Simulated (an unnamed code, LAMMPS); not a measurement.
# Site preference of a vacancy of Ca in glassy 50SiO2-43CaO-7P2O5 (mol %) (85 atoms)

At which site of glassy 50SiO2-43CaO-7P2O5 (mol %) (85 atoms) does a vacancy of Ca cost least, and what about the site decides it?

Method: Kohn-Sham DFT, PBE, PAW (set soft_2), plane waves, in the unnamed code.

## Step 1: Starting point

The cell holds 85 atoms: 15 Si, 13 Ca, 4 P and 53 O. Cell: a = 10.504 Å, b = 10.504 Å, c = 10.504 Å, α = 90.0°, β = 90.0°, γ = 90.0°. 85 atoms (15 Si, 13 Ca, 4 P, 53 O) placed at random at 2.63 g/cm³, melted at 4000 K for 10 ps at fixed volume with the Morse and Coulomb pair potential with partial charges (Pedone, Malavasi, Menziani, Cormack and Segre, J. Phys. Chem. B 110, 11780 (2006)). Quenched from 4000 K to 300 K at 30 K/ps and fixed volume, held 10 ps at zero pressure.

What the set-up can't give: The quench rate of 30 K/ps is many orders above laboratory rates, so the cell is likely richer in defects and strain than a real sample. The starting topology of bonds comes from the classical model, and needn't be the one that DFT or experiment would give. Sampling is at Γ alone, for a cell whose shortest periodic width is 11 Å.

## Step 2: Single point at the start

A single point comes first, to see the forces before anything moves.

File input.yaml:

```yaml
crystal:
  lattice:
    - [10.50408, 0.0, 0.0]
    - [0.0, 10.50408, 0.0]
    - [0.0, 0.0, 10.50408]
  atoms:
    - { symbol: Si, position: [0.7559, 0.35195, 0.1434] }
    - { symbol: Si, position: [0.79597, 0.31085, 0.85808] }
    - { symbol: Si, position: [0.18185, 0.00443, 0.05316] }
    - { symbol: Si, position: [0.8417, 0.97622, 0.378] }
    - { symbol: Si, position: [0.83667, 0.61662, 0.09046] }
    - { symbol: Si, position: [0.26086, 0.24701, 0.34601] }
    - { symbol: Si, position: [0.36592, 0.98259, 0.41221] }
    - { symbol: Si, position: [0.12579, 0.87952, 0.3289] }
    - { symbol: Si, position: [0.4804, 0.61365, 0.37326] }
    - { symbol: Si, position: [0.38406, 0.36449, 0.92814] }
    - { symbol: Si, position: [0.45708, 0.08363, 0.9665] }
    - { symbol: Si, position: [0.58288, 0.5049, 0.76528] }
    - { symbol: Si, position: [0.06863, 0.59406, 0.28432] }
    - { symbol: Si, position: [0.3155, 0.48901, 0.18138] }
    - { symbol: Si, position: [0.9628, 0.23796, 0.33436] }
    - { symbol: Ca, position: [0.928, 0.10914, 0.66442] }
    - { symbol: Ca, position: [0.26165, 0.95896, 0.7058] }
    - { symbol: Ca, position: [0.62995, 0.81779, 0.8884] }
    - { symbol: Ca, position: [0.57237, 0.8105, 0.16655] }
    - { symbol: Ca, position: [0.20671, 0.66887, 0.58751] }
    - { symbol: Ca, position: [0.59592, 0.79472, 0.56955] }
    - { symbol: Ca, position: [0.55289, 0.13298, 0.67052] }
    - { symbol: Ca, position: [0.09081, 0.50994, 0.8595] }
    - { symbol: Ca, position: [0.95909, 0.44415, 0.59308] }
    - { symbol: Ca, position: [0.81042, 0.62395, 0.38837] }
    - { symbol: Ca, position: [0.58879, 0.1012, 0.29166] }
    - { symbol: Ca, position: [0.81208, 0.97996, 0.06248] }
    - { symbol: Ca, position: [0.0283, 0.28769, 0.01583] }
    - { symbol: P, position: [0.2333, 0.28198, 0.64365] }
    - { symbol: P, position: [0.92063, 0.77577, 0.68114] }
    - { symbol: P, position: [0.61623, 0.3878, 0.49356] }
    - { symbol: P, position: [0.30278, 0.76083, 0.9214] }
    - { symbol: O, position: [0.58371, 0.42863, 0.62903] }
    - { symbol: O, position: [0.23604, 0.64968, 0.97735] }
    - { symbol: O, position: [0.6975, 0.42416, 0.83099] }
    - { symbol: O, position: [0.32093, 0.36345, 0.27822] }
    - { symbol: O, position: [0.75609, 0.1889, 0.7891] }
    - { symbol: O, position: [0.61678, 0.68303, 0.36765] }
    - { symbol: O, position: [0.02206, 0.54179, 0.41629] }
    - { symbol: O, position: [0.59794, 0.64751, 0.74011] }
    - { symbol: O, position: [0.156, 0.16378, 0.67518] }
    - { symbol: O, position: [0.39166, 0.6012, 0.24946] }
    - { symbol: O, position: [0.981, 0.90584, 0.36768] }
    - { symbol: O, position: [0.43355, 0.77015, 0.98225] }
    - { symbol: O, position: [0.16175, 0.94817, 0.19751] }
    - { symbol: O, position: [0.45118, 0.0137, 0.83239] }
    - { symbol: O, position: [0.3013, 0.75442, 0.77659] }
    - { symbol: O, position: [0.73915, 0.50652, 0.13347] }
    - { symbol: O, position: [0.88447, 0.11476, 0.30446] }
    - { symbol: O, position: [0.44504, 0.91386, 0.3015] }
    - { symbol: O, position: [0.45852, 0.47159, 0.84521] }
    - { symbol: O, position: [0.93045, 0.62911, 0.21238] }
    - { symbol: O, position: [0.84534, 0.73814, 0.56812] }
    - { symbol: O, position: [0.74981, 0.43153, 0.47132] }
    - { symbol: O, position: [0.11542, 0.22442, 0.29566] }
    - { symbol: O, position: [0.76042, 0.75016, 0.07238] }
    - { symbol: O, position: [0.57931, 0.02217, 0.04265] }
    - { symbol: O, position: [0.46548, 0.23353, 0.94177] }
    - { symbol: O, position: [0.05341, 0.0689, 0.01687] }
    - { symbol: O, position: [0.20989, 0.88093, 0.95564] }
    - { symbol: O, position: [0.16052, 0.51503, 0.19393] }
    - { symbol: O, position: [0.40474, 0.66811, 0.48471] }
    - { symbol: O, position: [0.8001, 0.29494, 0.01175] }
    - { symbol: O, position: [0.78875, 0.99247, 0.51204] }
    - { symbol: O, position: [0.34288, 0.12574, 0.35456] }
    - { symbol: O, position: [0.00429, 0.66095, 0.71995] }
    - { symbol: O, position: [0.95398, 0.25374, 0.48165] }
    - { symbol: O, position: [0.73393, 0.93192, 0.27578] }
    - { symbol: O, position: [0.65533, 0.29026, 0.21805] }
    - { symbol: O, position: [0.89748, 0.3392, 0.22657] }
    - { symbol: O, position: [0.2239, 0.91848, 0.43097] }
    - { symbol: O, position: [0.93738, 0.34185, 0.8074] }
    - { symbol: O, position: [0.02038, 0.87828, 0.65594] }
    - { symbol: O, position: [0.82454, 0.82269, 0.77944] }
    - { symbol: O, position: [0.52426, 0.46589, 0.41453] }
    - { symbol: O, position: [0.60197, 0.24333, 0.48225] }
    - { symbol: O, position: [0.36497, 0.25989, 0.69073] }
    - { symbol: O, position: [0.43828, 0.97886, 0.54308] }
    - { symbol: O, position: [0.1318, 0.72814, 0.31465] }
    - { symbol: O, position: [0.23981, 0.27662, 0.49565] }
    - { symbol: O, position: [0.32035, 0.06599, 0.04031] }
    - { symbol: O, position: [0.38929, 0.43581, 0.06382] }
    - { symbol: O, position: [0.23658, 0.3377, 0.91824] }
    - { symbol: O, position: [0.92734, 0.56274, 0.98957] }
    - { symbol: O, position: [0.17677, 0.41652, 0.66561] }
kpoints:
  mp_grid: { grid: [1, 1, 1] }
hamiltonian:
  xc: pbe
scf:
  occupations: { method: gaussian, width: 0.05 }
output:
  forces: true
```

Started as:

```bash
$ dft run input.yaml --threads 4 --pin off --max-ram 8192MiB --backend cpu --events-out ev --progress --plain --runs-dir out
```

Numbers of over 12 decimals in the logs are rounded to 6 here.

What it wrote:

```text
[...]
Pseudopotentials: kind: paw
Pseudopotential: Si, paw, valence charge 4, recommended cutoff 420 eV (normal), Si.paw
Pseudopotential: Ca, paw, valence charge 10, recommended cutoff 420 eV (normal), Ca.paw
Pseudopotential: P, paw, valence charge 5, recommended cutoff 420 eV (normal), P.paw
Pseudopotential: O, paw, valence charge 6, recommended cutoff 420 eV (normal), O.paw
[...]
Crystal: 85 atoms, lattice volume = 1158.975 Å³
Basis set: ecut = 420 eV, 22743 PW (Γ), exchange–correlation on 144×144×144 points (8 copies of the dense FFT grid, shifted against one another)
Bands: 349, of which v1, the nominal top of the filled ones, is band 264 counted from 1 (263 counted from 0)
Symmetry: 1 space group operations
Space group: P1 (ITA 1), of the structure as read, at distance tolerance 1.1e-4 Å
k-points: 1
[...]
Initial density: superposition of atomic densities (neutral atoms: chi_scale 0, normalization atom), corrected by the library's trained network
Initial wavefunctions: pseudopotential atomic-orbital guess
[...]
SCF iter   1: F=—  HF=-66349.948423 eV  |F-HF|=—  |Δ(HF+E_count)|=         —  Δρ=2.05e-3  dr2=5.32e-2  ethr=1.77e-3  ⟨swp⟩=12.0  Hψ=2298  notcnv=0  defer=68
preconditioner: auto → Resta (q_TF=auto, 2.393 Å⁻¹)  ε∞=3.4  [insulator: Δε(μ)=3.202 eV  Ē_g=15.680 eV  σ=0.050 eV  W_gap=1.00  n_scr=256 (ndim 8)  ℏωp=24.4 eV  f_vac=0.102  D(μ)=0.00/eV (n_scr^D=0)  ε∞_Penn≈3.4]
SCF iter   2: F=—  HF=-66349.951792 eV  |F-HF|=—  |Δ(HF+E_count)|=   3.37e-3  Δρ=1.08e-3  dr2=1.33e-2  ethr=1.01e-5  ⟨swp⟩=2.0  Hψ=655  notcnv=0  defer=69
SCF iter   3: F=—  HF=-66349.955820 eV  |F-HF|=—  |Δ(HF+E_count)|=   4.03e-3  Δρ=4.83e-4  dr2=3.76e-3  ethr=2.51e-6  ⟨swp⟩=2.0  Hψ=442  notcnv=0  defer=26
automatic band count: iteration 3 solves 306 bands in place of 349: the levels show a gap, and the empty bands left out lie too high to hold charge; the band table lists the bands solved (type scf.n_extra_bands for more)
SCF iter   4: F=—  HF=-66349.956095 eV  |F-HF|=—  |Δ(HF+E_count)|=   2.75e-4  Δρ=1.46e-4  dr2=3.17e-4  ethr=7.12e-7  ⟨swp⟩=2.0  Hψ=448  notcnv=0  defer=26
SCF iter   5: F=—  HF=-66349.956187 eV  |F-HF|=—  |Δ(HF+E_count)|=   9.27e-5  Δρ=9.24e-5  dr2=8.70e-5  ethr=6.00e-8  ⟨swp⟩=3.0  Hψ=460  notcnv=0  defer=26
SCF iter   6: F=—  HF=-66349.957554 eV  |F-HF|=—  |Δ(HF+E_count)|=   1.37e-3  Δρ=2.99e-5  dr2=9.30e-6  ethr=1.65e-8  ⟨swp⟩=3.0  Hψ=566  notcnv=0  defer=36
SCF iter   7: F=—  HF=-66349.957558 eV  |F-HF|=—  |Δ(HF+E_count)|=   4.01e-6  Δρ=9.52e-6  dr2=1.09e-6  ethr=1.76e-9  ⟨swp⟩=3.0  Hψ=489  notcnv=0  defer=36
SCF iter   8: F=—  HF=-66349.957559 eV  |F-HF|=—  |Δ(HF+E_count)|=   1.03e-6  Δρ=6.33e-6  dr2=3.83e-7  ethr=2.06e-10  ⟨swp⟩=2.0  Hψ=523  notcnv=0  defer=36
SCF iter   9: F=-66349.957559 eV  HF=-66349.957559 eV  |F-HF|=2.22e-8  |Δ(HF+E_count)|=   4.17e-8  Δρ=1.46e-6  dr2=2.63e-8  ethr=1.89e-11  ⟨swp⟩=3.0  Hψ=1092  notcnv=0
SCF 1 converged in 9 iterations: F = -66349.957559 eV  dr2 = 2.63e-8
[...]
SCF converged after 9 iterations
Free energy (F): -66349.957559 eV
Harris-Foulkes:  -66349.957559 eV  (|F-HF|=2.22e-8)
Internal energy: -66349.957559 eV  (E = F + TS)
E sigma→0 (E₀):  -66349.957559 eV
Fermi energy:    6.462171 eV
--- Per-component energies (eV) ---
[...]
Σ components = -66349.957559   (vs F -66349.957559, Δ=0.00e0)
--- Forces (eV/Å), atoms counted from 1 ---
  atom   1  Si     3.72698596     3.50409274     1.50635178
  atom   2  Si    -0.41193074     2.84568534    -0.57237934
  atom   3  Si     1.21426172    -2.69126137     0.76588129
  atom   4  Si     1.86320009     1.16065807    -2.81059041
[...]
atom  85  O     -0.92706838     0.97873122     0.37178773
  max |Σ_I F_I| component: 3.68e-5 eV/Å
```

It took 13 s on 4 threads of Arm Neoverse V1, shared host; peak memory 1.4 GiB.

The r.m.s. force at the start is 1.4 eV/Å.

## Step 3: Relaxation

The atoms are relaxed in the fixed cell, aiming at the force tolerance of the input.

File input.yaml:

```yaml
crystal:
  lattice:
    - [10.50408, 0.0, 0.0]
    - [0.0, 10.50408, 0.0]
    - [0.0, 0.0, 10.50408]
  atoms:
    [... the 85 atom lines of step 2 ...]
kpoints:
  mp_grid: { grid: [1, 1, 1] }
hamiltonian:
  xc: pbe
scf:
  occupations: { method: gaussian, width: 0.05 }
output:
  forces: true
relax:
  f_tol: 0.05
  max_steps: 120
```

What it wrote:

```text
[...]
Crystal: 85 atoms, lattice volume = 1158.975 Å³
Basis set: ecut = 420 eV, 22743 PW (Γ), exchange–correlation on 144×144×144 points (8 copies of the dense FFT grid, shifted against one another)
Bands: 349, of which v1, the nominal top of the filled ones, is band 264 counted from 1 (263 counted from 0)
Symmetry: 1 space group operations
[...]
k-points: 1
[...]
SCF iter   1: F=—  HF=-66349.948423 eV  |F-HF|=—  |Δ(HF+E_count)|=         —  Δρ=2.05e-3  dr2=5.32e-2  ethr=1.77e-3  ⟨swp⟩=12.0  Hψ=2298  notcnv=0  defer=68
[...]
SCF iter   5: F=—  HF=-66349.957544 eV  |F-HF|=—  |Δ(HF+E_count)|=   7.30e-5  Δρ=9.20e-5  dr2=8.64e-5  ethr=6.01e-8  ⟨swp⟩=2.0  Hψ=529  notcnv=0  defer=79
SCF iter   6: F=-66349.957555 eV  HF=-66349.957553 eV  |F-HF|=1.86e-6  |Δ(HF+E_count)|=   9.53e-6  Δρ=2.82e-5  dr2=8.57e-6  ethr=1.18e-8  ⟨swp⟩=4.0  Hψ=1026  notcnv=0
SCF 1 converged in 6 iterations: F = -66349.957555 eV  dr2 = 8.57e-6
[...]
relax step   1: F+E_penalty+E_count = -66349.95755528 eV  Δ(F+E_penalty+E_count) = +0.000e0 eV  max|allowed force component| = 4.590e0 eV/Å  Δτ_max = 0.0000 Å  (6 SCF iters, dr2 threshold 6.25e-5 eV, accepted)
[...]
relax step   2: F+E_penalty+E_count = -66354.65517384 eV  Δ(F+E_penalty+E_count) = -4.698e0 eV  max|allowed force component| = 2.213e0 eV/Å  Δτ_max = 0.1949 Å  (7 SCF iters, dr2 threshold 1.00e-4 eV, accepted)
[...]
relax step   3: F+E_penalty+E_count = -66356.81551206 eV  Δ(F+E_penalty+E_count) = -2.160e0 eV  max|allowed force component| = 1.256e0 eV/Å  Δτ_max = 0.2000 Å  (7 SCF iters, dr2 threshold 1.00e-4 eV, accepted)
relax step   4: F+E_penalty+E_count = -66357.74427570 eV  Δ(F+E_penalty+E_count) = -9.288e-1 eV  max|allowed force component| = 6.700e-1 eV/Å  Δτ_max = 0.1926 Å  (7 SCF iters, dr2 threshold 1.00e-4 eV, accepted)
relax step   5: F+E_penalty+E_count = -66358.11031036 eV  Δ(F+E_penalty+E_count) = -3.660e-1 eV  max|allowed force component| = 4.393e-1 eV/Å  Δτ_max = 0.2000 Å  (7 SCF iters, dr2 threshold 1.00e-4 eV, accepted)
relax step   6: F+E_penalty+E_count = -66358.24234233 eV  Δ(F+E_penalty+E_count) = -1.320e-1 eV  max|allowed force component| = 4.442e-1 eV/Å  Δτ_max = 0.1574 Å  (7 SCF iters, dr2 threshold 5.49e-5 eV, accepted)
relax step   7: F+E_penalty+E_count = -66358.38166289 eV  Δ(F+E_penalty+E_count) = -1.393e-1 eV  max|allowed force component| = 3.879e-1 eV/Å  Δτ_max = 0.2000 Å  (7 SCF iters, dr2 threshold 8.48e-5 eV, accepted)
relax step   8: F+E_penalty+E_count = -66358.41046599 eV  Δ(F+E_penalty+E_count) = -2.880e-2 eV  max|allowed force component| = 2.810e-1 eV/Å  Δτ_max = 0.1165 Å  (6 SCF iters, dr2 threshold 1.00e-4 eV, accepted)
relax step   9: F+E_penalty+E_count = -66358.44702385 eV  Δ(F+E_penalty+E_count) = -3.656e-2 eV  max|allowed force component| = 3.103e-1 eV/Å  Δτ_max = 0.2000 Å  (7 SCF iters, dr2 threshold 4.14e-5 eV, accepted)
relax step  10: F+E_penalty+E_count = -66358.49206847 eV  Δ(F+E_penalty+E_count) = -4.504e-2 eV  max|allowed force component| = 1.501e-1 eV/Å  Δτ_max = 0.2000 Å  (7 SCF iters, dr2 threshold 5.05e-5 eV, accepted)
relax step  11: F+E_penalty+E_count = -66358.50961488 eV  Δ(F+E_penalty+E_count) = -1.755e-2 eV  max|allowed force component| = 2.505e-1 eV/Å  Δτ_max = 0.1967 Å  (8 SCF iters, dr2 threshold 5.28e-6 eV, accepted)
relax step  12: F+E_penalty+E_count = -66358.51796473 eV  Δ(F+E_penalty+E_count) = -8.350e-3 eV  max|allowed force component| = 1.281e-1 eV/Å  Δτ_max = 0.0344 Å  (6 SCF iters, dr2 threshold 1.47e-5 eV, accepted)
relax step  13: F+E_penalty+E_count = -66358.54443340 eV  Δ(F+E_penalty+E_count) = -2.647e-2 eV  max|allowed force component| = 1.421e-1 eV/Å  Δτ_max = 0.1692 Å  (7 SCF iters, dr2 threshold 4.30e-6 eV, accepted)
relax step  14: F+E_penalty+E_count = -66358.55983488 eV  Δ(F+E_penalty+E_count) = -1.540e-2 eV  max|allowed force component| = 2.692e-1 eV/Å  Δτ_max = 0.2000 Å  (7 SCF iters, dr2 threshold 5.28e-6 eV, accepted)
relax step  15: F+E_penalty+E_count = -66358.56838481 eV  Δ(F+E_penalty+E_count) = -8.550e-3 eV  max|allowed force component| = 4.491e-1 eV/Å  Δτ_max = 0.1335 Å  (6 SCF iters, dr2 threshold 7.25e-5 eV, accepted)
relax step  16: F+E_penalty+E_count = -66358.55320526 eV  Δ(F+E_penalty+E_count) = +1.518e-2 eV  max|allowed force component| = 7.963e-1 eV/Å  Δτ_max = 0.1950 Å  (6 SCF iters, dr2 threshold 1.00e-4 eV, rejected (line search))
relax step  17: F+E_penalty+E_count = -66358.59368572 eV  Δ(F+E_penalty+E_count) = -2.530e-2 eV  max|allowed force component| = 4.558e-1 eV/Å  Δτ_max = 0.0952 Å  (9 SCF iters, accepted)
relax step  18: F+E_penalty+E_count = -66358.61864780 eV  Δ(F+E_penalty+E_count) = -2.496e-2 eV  max|allowed force component| = 3.568e-1 eV/Å  Δτ_max = 0.1000 Å  (5 SCF iters, dr2 threshold 1.00e-4 eV, accepted)
relax step  19: F+E_penalty+E_count = -66358.62971425 eV  Δ(F+E_penalty+E_count) = -1.107e-2 eV  max|allowed force component| = 1.158e-1 eV/Å  Δτ_max = 0.1461 Å  (6 SCF iters, dr2 threshold 7.80e-5 eV, accepted)
relax step  20: F+E_penalty+E_count = -66358.63856789 eV  Δ(F+E_penalty+E_count) = -8.854e-3 eV  max|allowed force component| = 1.362e-1 eV/Å  Δτ_max = 0.1343 Å  (9 SCF iters, accepted)
relax step  21: F+E_penalty+E_count = -66358.64492596 eV  Δ(F+E_penalty+E_count) = -6.358e-3 eV  max|allowed force component| = 7.174e-2 eV/Å  Δτ_max = 0.0535 Å  (9 SCF iters, accepted)
[...]
relax step  22: F+E_penalty+E_count = -66358.64893996 eV  Δ(F+E_penalty+E_count) = -4.014e-3 eV  max|allowed force component| = 3.541e-2 eV/Å  Δτ_max = 0.0188 Å  (8 SCF iters, accepted)
SCF converged after 8 iterations
Free energy (F): -66358.648940 eV
[...]
Internal energy: -66358.648940 eV  (E = F + TS)
E sigma→0 (E₀):  -66358.648940 eV
Fermi energy:    6.567775 eV
[...]
Σ components = -66358.648940   (vs F -66358.648940, Δ=0.00e0)
--- Forces (eV/Å), atoms counted from 1 ---
  atom   1  Si    -0.00575574     0.00119140    -0.00604506
  atom   2  Si     0.00079598    -0.01299097     0.00022383
  atom   3  Si    -0.01034693     0.01859260    -0.00078313
  atom   4  Si    -0.00306194     0.00344822    -0.00200428
[...]
atom  85  O     -0.00318316     0.01001061    -0.00060670
  max |Σ_I F_I| component: 7.94e-5 eV/Å
--- Relaxed structure (22 steps of the walk, 21 accepted, 0 SCFs on fresh bases) ---
  F+E_penalty+E_count = -66358.64893996 eV   max|allowed force component| = 3.541e-2 eV/Å
  atoms:
    - { symbol: Si, position: [0.783801, 0.363709, 0.137937] }
    - { symbol: Si, position: [0.799771, 0.315726, 0.847631] }
    - { symbol: Si, position: [0.189823, -0.024640, 0.054933] }
    - { symbol: Si, position: [0.844636, 0.970979, 0.361786] }
[...]
- { symbol: O, position: [0.163995, 0.399236, 0.661322] }
```

Elapsed: 3.5 min, on 4 threads; peak memory 1.4 GiB.

The relaxation converged after 22 steps, 8.69 eV below its start, with a largest force component of 0.035 eV/Å.

[end of part 1 of 3]

[Logs are printed without paths, hosts, clocks, repeated set-up lines and the standing remarks that a program may print on its own settings, such as how far it seeks lower states.]

[Hosts, paths, dates, database ids (printed as entryN), source tags and the programs' standing remarks are cut or masked in the printed files.]
